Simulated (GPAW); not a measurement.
Two runs on MgTe (F-43m).

It takes space group F-43m (No. 216, cubic). The conventional cell has a = 6.464 Å, b = 6.464 Å, c = 6.464 Å, α = 90.00°, β = 90.00°, γ = 90.00°. Nearest to Mg lie 4 Te at 2.80 Å. Nearest to Te lie 4 Mg at 2.80 Å. Farther neighbours and most contacts between anions are not listed.

```
Mg Te
1.0
     0.00000    3.23200    3.23200
     3.23200    0.00000    3.23200
     3.23200    3.23200    0.00000
Mg Te
1 1
Direct
  0.00000 0.00000 0.00000
  0.75000 0.75000 0.75000
```

The cell and positions are those that the Materials Project relaxed with its own functionals (PBE, PBE+U or r2SCAN), kept fixed. Spin-orbit coupling is left out unless a run names it.

The first (GPAW, G0W0 on LDA, PAW, 4×4×4 mesh, 201 bands, screening to 120 eV, Godby-Needs plasmon pole) moved the gap on the mesh from 2.20 eV to 3.52 eV.

What gap does the second give (GPAW, G0W0 on LDA, PAW, 4×4×4 mesh, 201 bands, screening to 120 eV, full frequency, Hilbert transform)?

3.52 eV, that is +0.001 eV from the first. These two treatments agree here; that need not hold for other pole counts or grids.

These stock PAW sets were not made for GW; the filled d or f shell of Te lies in the frozen core, which bears on start and correction.

In the G0W0 run levels were corrected at 1 k point alone, so a gap called «on the mesh» is the least over those, and an edge elsewhere would be missed.

Wall times in the study that this comes from, which may hold more runs than are used here (GPAW, LDA, MgTe, 2 atoms, cutoff 450 eV), all on 4 MPI ranks of Arm Neoverse V2, shared host:

| run | k-mesh | bands | screening cutoff | frequencies | wall time |
| --- | --- | --- | --- | --- | --- |
| SCF | 6×6×6 | – | – | – | 3.4 s |
| states at fixed density | 4×4×4 | 443 | – | – | 9.3 s |
| G0W0 | 4×4×4 | 201 | 120 eV | plasmon pole | 37 s |
| G0W0 | 4×4×4 | 201 | 120 eV | full frequency | 87 s |

Each time is that of one step. Some steps read the files of earlier runs, which need not all be listed here.

[Paths, hosts, dates, memory and timing lines, banners, echoed tables and standing remarks are left out of the program output.]

[Logs are printed without paths, hosts, clocks, repeated set-up lines and the standing remarks that a program may print on its own settings, such as how far it seeks lower states.]

[Runs of the session that timed out or met a known fault of the program may be left out.]

[Hosts, paths, dates, database ids (printed as entryN), source tags and the programs' standing remarks are cut or masked in the printed files.]
